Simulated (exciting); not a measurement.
# Electron–core-hole interaction in the S K spectrum of LuCuS2

How far do the exchange and direct terms reshape the S K edge of LuCuS2?

Method: X-ray absorption, core-level Bethe-Salpeter equation, exchange and statically screened direct term, Tamm-Dancoff, all-electron LAPW+lo LDA, in exciting sodium.

### Step 1. Set-up

Symmetry: P3m1, No. 156, trigonal system. Conventional cell: a = 3.830 Å, b = 3.830 Å, c = 6.066 Å, α = 90.00°, β = 90.00°, γ = 120.00°. Nearest to Lu lie 6 S at 2.61 to 2.74 Å. Nearest to Cu lie 4 S at 2.28 to 2.34 Å. S has 3 Cu at 2.34 Å and 3 Lu at 2.74 Å nearest. Nearest to S lie 1 Cu at 2.28 Å and 3 Lu at 2.61 Å. Farther neighbours and most contacts between anions are not listed.

Structure file:

```cif
data_structure
_symmetry_space_group_name_H-M 'P 1'
_symmetry_Int_Tables_number 1
_cell_length_a 3.8300
_cell_length_b 3.8300
_cell_length_c 6.0658
_cell_angle_alpha 90.000
_cell_angle_beta 90.000
_cell_angle_gamma 120.000
_cell_volume 77.06
loop_
_atom_site_label
_atom_site_type_symbol
_atom_site_fract_x
_atom_site_fract_y
_atom_site_fract_z
_atom_site_occupancy
Lu1 Lu 0.33333 0.66667 0.00287 1
Cu2 Cu 0.66667 0.33333 0.39768 1
S3 S 0.00000 0.00000 0.26903 1
S4 S 0.66667 0.33333 0.77343 1
```

Differences between curves are given as r.m.s. difference over r.m.s. height.

### Step 2. Ground state

The species files are the program's own, with muffin-tin radii set in the input.

The input, input.xml:

```
<input>
  <title>LuCuS2</title>
  <structure speciespath="." autormt="false" epslat="1.0e-5">
    <crystal>
      <basevect>7.2375611404 0.0000000000 0.0000000000</basevect>
      <basevect>-3.6187805701 6.2679118090 0.0000000000</basevect>
      <basevect>0.0000000000 0.0000000000 11.4627111372</basevect>
    </crystal>
    <species speciesfile="Lu.xml" rmt="2.300">
      <atom coord="0.3333333333 0.6666666667 0.0028656000"/>
    </species>
    <species speciesfile="Cu.xml" rmt="2.240">
      <atom coord="0.6666666667 0.3333333333 0.3976766000"/>
    </species>
    <species speciesfile="S.xml" rmt="1.938">
      <atom coord="0.0000000000 0.0000000000 0.2690279400"/>
      <atom coord="0.6666666667 0.3333333333 0.7734298600"/>
    </species>
  </structure>
  <groundstate do="fromscratch" xctype="LDA_PW" ngridk="5 5 2" rgkmax="7" gmaxvr="14" nempty="8" swidth="0.001" maxscl="100" epsengy="1e-5"/>
</input>
```

Launch:

```bash
$ OMP_NUM_THREADS=1 mpirun -n 2 exciting
```

Numbers of over 12 decimals in the logs are rounded to 6 here.

Log:

```text
EXCITING SODIUM started
********************************************************************************
* Ground-state run starting from atomic densities                              *
********************************************************************************
+ Starting initialization                                                      +
[... lattice and species ...]
 Spin treatment                             :    spin-unpolarised
 Number of Bravais lattice symmetries       :      24
[...]
valence-band maximum at    1      0.0000  0.0000  0.0000
     conduction-band minimum at   10      0.4000  0.0000  0.5000
+ Self-consistent loop stopped                                                 +
 STATE.OUT is written
********************************************************************************
* Groundstate module stopped                                                   *
********************************************************************************
 Total time spent (seconds)                 :        64.40
| EXCITING SODIUM stopped                                                      =
[key lines of the parts left out:]
Total energy                               :    -17021.01595458
Fermi energy                               :         0.24618643
```

Wall time 66 s (2 MPI ranks of Arm Neoverse V1, shared host).

The mesh shows a gap of 1.33 eV. Core levels (Dirac, from the valence top):

| atom | level | energy (eV) |
| --- | --- | --- |
| S | 1s1/2 | -2391.0 |
| S | 2s1/2 | -204.8 |
| S | 2p1/2 | -151.4 |
| S | 2p3/2 | -150.1 |

### Step 3. A richer basis for the empty states

Each species file gets more local orbitals, built from u and its energy derivative at 0.15 Ha and u at 0.9 Ha.

input.xml is that of step 2.

The input, SPECIES.xml, added lines:

```
<lo l="L">  <!-- L = 0, 1, 2, and 3 from Cs on -->
  <wf matchingOrder="0" trialEnergy="0.1500" searchE="false"/>
  <wf matchingOrder="1" trialEnergy="0.1500" searchE="false"/>
  <wf matchingOrder="0" trialEnergy="0.9000" searchE="false"/>
</lo>
```

Launch:

```bash
$ OMP_NUM_THREADS=1 mpirun -n 2 exciting
```

Log:

```text
EXCITING SODIUM started
********************************************************************************
* Ground-state run starting from atomic densities                              *
********************************************************************************
+ Starting initialization                                                      +
[... lattice and species ...]
 Spin treatment                             :    spin-unpolarised
 Number of Bravais lattice symmetries       :      24
[...]
valence-band maximum at    1      0.0000  0.0000  0.0000
     conduction-band minimum at   11      0.6000  0.0000  0.5000
+ Self-consistent loop stopped                                                 +
 STATE.OUT is written
********************************************************************************
* Groundstate module stopped                                                   *
********************************************************************************
 Total time spent (seconds)                 :        71.46
| EXCITING SODIUM stopped                                                      =
[key lines of the parts left out:]
Total energy                               :    -17021.01735532
Fermi energy                               :         0.24663316
```

Elapsed: 74 s, on 2 MPI ranks.

Against the first ground state the total energy moves by -10 meV an atom and the gap by 0.00 eV.

### Step 4. Screening, kernels and BSE for S atom 4

The absorber has 1 Cu at 2.28 Å and 3 Lu at 2.61 Å (distorted tetrahedral, site symmetry 3m).

input.xml: that of step 3 with these lines changed.

```diff
@@ -19,3 +19,20 @@
   </structure>
-  <groundstate do="fromscratch" xctype="LDA_PW" ngridk="5 5 2" rgkmax="7" gmaxvr="14" nempty="8" swidth="0.001" maxscl="100" epsengy="1e-5"/>
+  <groundstate do="skip" xctype="LDA_PW" ngridk="5 5 2" rgkmax="7" gmaxvr="14" nempty="8" swidth="0.001" maxscl="100" epsengy="1e-5"/>
+  <xs xstype="BSE" ngridk="5 5 2" ngridq="5 5 2" vkloff="0.097 0.273 0.493" rgkmax="7" nempty="37" gqmax="3" lmaxapwwf="5" lmaxemat="2" broad="0.01654" tevout="true">
+    <energywindow intv="87.434 89.051" points="439"/>
+    <screening screentype="full" nempty="59"/>
+    <BSE xas="true" xasspecies="3" xasatom="2" xasedge="K" bsetype="singlet" nstlxas="1 33"/>
+    <qpointset>
+      <qpoint>0 0 0</qpoint>
+    </qpointset>
+    <plan>
+      <doonly task="xsgeneigvec"/>
+      <doonly task="writepmatxs"/>
+      <doonly task="scrgeneigvec"/>
+      <doonly task="scrwritepmat"/>
+      <doonly task="screen"/>
+      <doonly task="scrcoulint"/>
+      <doonly task="exccoulint"/>
+    </plan>
+  </xs>
 </input>
```

The input, input.xml for the last start (plan only):

```
  <plan>
    <doonly task="bse"/>
  </plan>
```

Launch:

```bash
$ OMP_NUM_THREADS=1 mpirun -n 2 exciting
$ OMP_NUM_THREADS=2 exciting
```

Log:

```text
| EXCITING SODIUM started for task xsgeneigvec ( 301)                          =
One-shot GS runs for BSE calculations
One-shot GS runs for k+qmt/2 grids
Info(xsgeneigvec): Generating eigenvectors for Q-point      1
Info(xsgeneigvec): Generation of eigenvectors finished
| EXCITING SODIUM started for task writepmatxs ( 320)                          =
Info(writepmatxs): Momentum matrix elements finished
| EXCITING SODIUM started for task scrgeneigvec ( 401)                         =
One-shot GS runs for BSE calculations
One-shot GS runs for k+qmt/2 grids
[...]
Info(setup_bse_block): Setting up RR part of hamiltonian
Info(setup_bse_block): Singlet spin state
Info(bse): Diagonalizing RR Hamiltonian (TDA)
Info(bse): Invoking Lapack routine ZHEEVR
      3300 eigen solutions found in the interval:
         i1=       1 i2=    3300
Info(bse): Writing excition energies and oscillator strengths to text file.
Info(makespectrum_dist): Making spectrum using formula for coupling with time reversed AR basis.
Info(makespectrum_dist): Using formalism for vanishing momentum transfer.
Info(writederived): Writing quantities derived from the macroscopic dielectric function.
Info(bselauncher): Spectrum finished for iqmt=  1
Info(bselauncher): All done for BSE type singlet
```

It took 34 min on 2 MPI ranks.

Wall time by task: xsgeneigvec 16 s, writepmatxs 12 s, scrgeneigvec 10 s, scrwritepmat 5.3 s, screen 6.9 min, scrcoulint 9 min, exccoulint 16 min, bse 35 s.

The S K spectrum of S atom 4 (energy from the Kohn–Sham onset, core level to the lowest empty state found on the meshes used, 2391.21 eV; the ground-state mesh sets it, and the shifted mesh has its lowest transition 0.04 eV above it; Im ε scaled to the maximum of the singlet run; cut below the end of the band set):

| E (eV) | isotropic | ε ⊥ c | ε ∥ c |
| --- | --- | --- | --- |
| -3.5 | 0.03 | 0.02 | 0.03 |
| -3.0 | 0.03 | 0.03 | 0.04 |
| -2.5 | 0.04 | 0.04 | 0.05 |
| -2.0 | 0.05 | 0.05 | 0.06 |
| -1.5 | 0.07 | 0.06 | 0.09 |
| -1.0 | 0.12 | 0.10 | 0.16 |
| -0.5 | 0.24 | 0.19 | 0.35 |
| 0.0 | 0.39 | 0.36 | 0.45 |
| 0.5 | 0.49 | 0.49 | 0.48 |
| 1.0 | 0.61 | 0.58 | 0.69 |
| 1.5 | 0.72 | 0.65 | 0.86 |
| 2.0 | 0.84 | 0.74 | 1.03 |
| 2.5 | 1.00 | 0.91 | 1.18 |
| 3.0 | 0.93 | 0.97 | 0.86 |
| 3.5 | 0.85 | 0.93 | 0.69 |
| 4.0 | 0.66 | 0.71 | 0.55 |
| 4.5 | 0.56 | 0.58 | 0.53 |
| 5.0 | 0.71 | 0.64 | 0.85 |
| 5.5 | 0.81 | 0.67 | 1.10 |
| 6.0 | 0.72 | 0.67 | 0.81 |
| 6.5 | 0.66 | 0.66 | 0.66 |
| 7.0 | 0.59 | 0.59 | 0.59 |
| 7.5 | 0.55 | 0.56 | 0.53 |
| 8.0 | 0.51 | 0.56 | 0.43 |
| 8.5 | 0.44 | 0.45 | 0.41 |
| 9.0 | 0.39 | 0.38 | 0.41 |
| 9.5 | 0.34 | 0.35 | 0.33 |
| 10.0 | 0.31 | 0.31 | 0.30 |
| 10.5 | 0.29 | 0.30 | 0.28 |
| 11.0 | 0.29 | 0.29 | 0.30 |
| 11.5 | 0.29 | 0.26 | 0.36 |
| 12.0 | 0.26 | 0.22 | 0.33 |
| 12.5 | 0.25 | 0.22 | 0.31 |
| 13.0 | 0.33 | 0.30 | 0.41 |
| 13.5 | 0.35 | 0.32 | 0.42 |
| 14.0 | 0.36 | 0.33 | 0.40 |
| 14.5 | 0.32 | 0.30 | 0.36 |
| 15.0 | 0.31 | 0.30 | 0.34 |
| 15.5 | 0.30 | 0.31 | 0.29 |
| 16.0 | 0.31 | 0.34 | 0.25 |
| 16.5 | 0.30 | 0.33 | 0.24 |
| 17.0 | 0.29 | 0.30 | 0.26 |
| 17.5 | 0.27 | 0.27 | 0.27 |
| 18.0 | 0.22 | 0.21 | 0.23 |
| 18.5 | 0.20 | 0.19 | 0.22 |
| 19.0 | 0.19 | 0.17 | 0.21 |
| 19.5 | 0.17 | 0.17 | 0.18 |
| 20.0 | 0.17 | 0.18 | 0.15 |

Maxima (height): 2.5 eV (1.00), 5.4 eV (0.82) and 13.8 eV (0.36).

The Hamiltonian has 3300 rows. The lowest groups of eigenvalues and the brightest ones, on the scale above (the program counts from the shifted mesh's onset, 0.04 eV higher). Core spinors bring spin-forbidden partners, so dark means forbidden by spin or by symmetry, and the shifted mesh splits states that symmetry would keep together:

| energy (eV) | states within 10 meV | relative strength |
| --- | --- | --- |
| -0.330 | 2 | 0.75 |
| -0.250 | 2 | 0.61 |
| -0.188 | 4 | 0.56 |
| -0.093 | 4 | 0.14 |
| -0.034 | 4 | 0.060 |
| -0.016 | 2 | 0.039 |
| 1.063 | 4 | 0.66 |
| 2.263 | 2 | 1.00 |
| 2.307 | 2 | 0.66 |
| 2.331 | 4 | 0.84 |
| 5.371 | 2 | 0.76 |
| 5.412 | 4 | 0.96 |

### Step 5. Screening, kernels and BSE for S atom 3

The absorber has 3 Cu at 2.34 Å and 3 Lu at 2.74 Å (distorted octahedral, site symmetry 3m). The screening of the first site is kept.

input.xml: that of step 4 with these lines changed.

```diff
@@ -21,5 +21,5 @@
   <xs xstype="BSE" ngridk="5 5 2" ngridq="5 5 2" vkloff="0.097 0.273 0.493" rgkmax="7" nempty="37" gqmax="3" lmaxapwwf="5" lmaxemat="2" broad="0.01654" tevout="true">
-    <energywindow intv="87.434 89.051" points="439"/>
+    <energywindow intv="87.471 89.088" points="439"/>
     <screening screentype="full" nempty="59"/>
-    <BSE xas="true" xasspecies="3" xasatom="2" xasedge="K" bsetype="singlet" nstlxas="1 33"/>
+    <BSE xas="true" xasspecies="3" xasatom="1" xasedge="K" bsetype="singlet" nstlxas="1 33"/>
     <qpointset>
@@ -28,7 +28,3 @@
     <plan>
-      <doonly task="xsgeneigvec"/>
       <doonly task="writepmatxs"/>
-      <doonly task="scrgeneigvec"/>
-      <doonly task="scrwritepmat"/>
-      <doonly task="screen"/>
       <doonly task="scrcoulint"/>
```

Launch:

```bash
$ OMP_NUM_THREADS=1 mpirun -n 2 exciting
```

Log:

```text
| EXCITING SODIUM started for task writepmatxs ( 320)                          =
Info(writepmatxs): Momentum matrix elements finished
| EXCITING SODIUM started for task scrcoulint ( 440)                           =
Info(scrcoulintlauncher): Setting up screened Coulomb interaction matrix W.
Info(scrcoulintlauncher): Using momentum transfer vectors from list :   1 to  1
Info(scrcoulintlauncher): Calculating screened Coulomb interaction matrix W
Info(scrcoulintlauncher): Momentum transfer list index: iqmt=  1
Info(scrcoulintlauncher): Momentum transfer: vqmtl=   0.000   0.000   0.000
Info(scrcoulintlauncher): Calculating RR block of W
Info(scrcoulint): Inspecting occupations...
Info(setranges_modxs): Number of non-reduced k-points:       50
Info(setranges_modxs): Number of states considered:       65
Info(setranges_modxs): Number of (partially) occupied states:       10
Info(setranges_modxs): Highest (partially) occupied states:       27
Info(setranges_modxs): Number of (partially) unoccupied states:       38
Info(setranges_modxs): Lowest (partially) unoccupied states:       28
Info(scrcoulint): Selecting transitions...
Info(select_transitions): Inspecting transitions in the  band interval:
  lowest occupied state:   1
  highest occupied state:   2
  lowest unoccupied state:  28
  highest unoccupied state:  60
  Opening gap with a scissor of:      0.000/H      0.000/eV
Info(select_transitions): Number of participating transitions:    3300
Info(scrcoulint): Size of file SCCLI will be about     0.082760 GB
Info(scrcoulint): Using q-grid
Info(scrcoulint): Number of reduced q-points:     14
Info(scrcoulint): Number of non-reduced q-points:     50
Info(scrcoulint): Calculating W(G1,G2,qr) fourier coefficients
Info(scrcoulint): Calculating W matrix elements
Info(scrcoulintlauncher): Screened coulomb interaction finished for iqmt=   1
| EXCITING SODIUM started for task exccoulint ( 441)                           =
Info(exccoulintlauncher): Setting up exchange interaction matrix V.
Info(exccoulintlauncher): Using momentum transfer vectors from list :   1 to  1
Info(exccoulintlauncher):Calculating exchange interaction matrix V
Info(exccoulintlauncher): Momentum transfer list index: iqmt=  1
Info(exccoulintlauncher): Momentum transfer: vqmtl=   0.000   0.000   0.000
Info(exccoulintlauncher): Calculating RR block of V
Info(exccoulint): Inspecting occupations...
Info(setranges_modxs): Number of non-reduced k-points:       50
Info(setranges_modxs): Number of states considered:       65
Info(setranges_modxs): Number of (partially) occupied states:       10
Info(setranges_modxs): Highest (partially) occupied states:       27
Info(setranges_modxs): Number of (partially) unoccupied states:       38
Info(setranges_modxs): Lowest (partially) unoccupied states:       28
Info(exccoulint): Selecting transitions...
Info(select_transitions): Inspecting transitions in the  band interval:
  lowest occupied state:   1
  highest occupied state:   2
  lowest unoccupied state:  28
  highest unoccupied state:  60
  Opening gap with a scissor of:      0.000/H      0.000/eV
Info(select_transitions): Number of participating transitions:    3300
Info(exccoulint): Size of file EXCLI will be about     0.082760 GB
```

Run time: 20 min. Hardware: 2 MPI ranks.

The run was cut off at its time limit.

### Step 6. Coarser mesh

Changed against the first singlet run: k mesh from 5×5×2 to 3×3×1.

input.xml: that of step 5 with these lines changed.

```diff
@@ -20,6 +20,6 @@
   <groundstate do="skip" xctype="LDA_PW" ngridk="5 5 2" rgkmax="7" gmaxvr="14" nempty="8" swidth="0.001" maxscl="100" epsengy="1e-5"/>
-  <xs xstype="BSE" ngridk="5 5 2" ngridq="5 5 2" vkloff="0.097 0.273 0.493" rgkmax="7" nempty="37" gqmax="3" lmaxapwwf="5" lmaxemat="2" broad="0.01654" tevout="true">
-    <energywindow intv="87.471 89.088" points="439"/>
+  <xs xstype="BSE" ngridk="3 3 1" ngridq="3 3 1" vkloff="0.097 0.273 0.493" rgkmax="7" nempty="37" gqmax="3" lmaxapwwf="5" lmaxemat="2" broad="0.01654" tevout="true">
+    <energywindow intv="87.434 89.051" points="439"/>
     <screening screentype="full" nempty="59"/>
-    <BSE xas="true" xasspecies="3" xasatom="1" xasedge="K" bsetype="singlet" nstlxas="1 33"/>
+    <BSE xas="true" xasspecies="3" xasatom="2" xasedge="K" bsetype="singlet" nstlxas="1 33"/>
     <qpointset>
@@ -28,3 +28,7 @@
     <plan>
+      <doonly task="xsgeneigvec"/>
       <doonly task="writepmatxs"/>
+      <doonly task="scrgeneigvec"/>
+      <doonly task="scrwritepmat"/>
+      <doonly task="screen"/>
       <doonly task="scrcoulint"/>
```

The input, input.xml for the last start (plan only):

```
  <plan>
    <doonly task="bse"/>
  </plan>
```

Launch:

```bash
$ OMP_NUM_THREADS=1 mpirun -n 2 exciting
$ OMP_NUM_THREADS=2 exciting
```

Log:

```text
| EXCITING SODIUM started for task xsgeneigvec ( 301)                          =
One-shot GS runs for BSE calculations
One-shot GS runs for k+qmt/2 grids
Info(xsgeneigvec): Generating eigenvectors for Q-point      1
Info(xsgeneigvec): Generation of eigenvectors finished
| EXCITING SODIUM started for task writepmatxs ( 320)                          =
Info(writepmatxs): Momentum matrix elements finished
| EXCITING SODIUM started for task scrgeneigvec ( 401)                         =
One-shot GS runs for BSE calculations
One-shot GS runs for k+qmt/2 grids
[...]
Info(setup_bse_block): Setting up RR part of hamiltonian
Info(setup_bse_block): Singlet spin state
Info(bse): Diagonalizing RR Hamiltonian (TDA)
Info(bse): Invoking Lapack routine ZHEEVR
       594 eigen solutions found in the interval:
         i1=       1 i2=     594
Info(bse): Writing excition energies and oscillator strengths to text file.
Info(makespectrum_dist): Making spectrum using formula for coupling with time reversed AR basis.
Info(makespectrum_dist): Using formalism for vanishing momentum transfer.
Info(writederived): Writing quantities derived from the macroscopic dielectric function.
Info(bselauncher): Spectrum finished for iqmt=  1
Info(bselauncher): All done for BSE type singlet
```

It took 4.5 min on 2 MPI ranks.

Wall time by task: xsgeneigvec 9.9 s, writepmatxs 5.4 s, scrgeneigvec 4.1 s, scrwritepmat 4 s, screen 28 s, scrcoulint 27 s, exccoulint 3.1 min, bse 2.8 s.

These settings are cheaper. The spectrum differs from the singlet run by 12 % r.m.s. The first bright state moves from -0.33 to -0.50 eV. The lowest bare transition of this run lies at -0.02 eV, against 0.04. A coarse mesh samples few band energies, and it inflates the long-range part of the attraction.

| E (eV) | first run | this run |
| --- | --- | --- |
| -4.0 | 0.02 | 0.02 |
| -3.0 | 0.03 | 0.03 |
| -2.0 | 0.05 | 0.05 |
| -1.0 | 0.12 | 0.12 |
| 0.0 | 0.39 | 0.37 |
| 1.0 | 0.61 | 0.60 |
| 2.0 | 0.84 | 0.83 |
| 3.0 | 0.93 | 0.91 |
| 4.0 | 0.66 | 0.60 |
| 5.0 | 0.71 | 0.69 |
| 6.0 | 0.72 | 0.72 |
| 7.0 | 0.59 | 0.56 |
| 8.0 | 0.51 | 0.55 |
| 9.0 | 0.39 | 0.47 |
| 10.0 | 0.31 | 0.31 |
| 11.0 | 0.29 | 0.26 |
| 12.0 | 0.26 | 0.32 |
| 13.0 | 0.33 | 0.37 |
| 14.0 | 0.36 | 0.34 |
| 15.0 | 0.31 | 0.38 |
| 16.0 | 0.31 | 0.38 |
| 17.0 | 0.29 | 0.29 |
| 18.0 | 0.22 | 0.23 |
| 19.0 | 0.19 | 0.20 |
| 20.0 | 0.17 | 0.23 |

### Step 7. Results

- absorber and edge: S K, atom 4
- surroundings: 1 Cu at 2.28 Å and 3 Lu at 2.61 Å (distorted tetrahedral, site symmetry 3m)
- first bright state: -0.33 eV from the Kohn–Sham onset, on this mesh
- highest maximum: 2.5 eV
- cost of the BSE run: 34 min on 2 MPI ranks of Arm Neoverse V1, shared host; the last task ran on as many threads

What this shows: A mesh of 50 points doesn't converge binding energies, and fine structure above the first lines is partly noise of the mesh. The kernel cutoff is low for a compact core orbital, so the effect of exchange is a lower bound. The zero comes from the unshifted 5×5×2 ground-state mesh; it is exact only where the band minimum lies on that mesh. The Kohn–Sham onset, 2391 eV, is no photon energy (tabulated edge of the element: 2472 eV): the scale needs a rigid shift. No quasiparticle correction widens the gap or stretches the bands. Vibrations and energy-dependent lifetimes are left out. The structure is a Materials Project entry, computed there, and may be a hypothetical form.

[Banner, clock and machine lines of the logs are left out without a mark of their own.]

[Logs are printed without paths, hosts, clocks, repeated set-up lines and the standing remarks that a program may print on its own settings, such as how far it seeks lower states.]

[Hosts, paths, dates, database ids (printed as entryN), source tags and the programs' standing remarks are cut or masked in the printed files.]
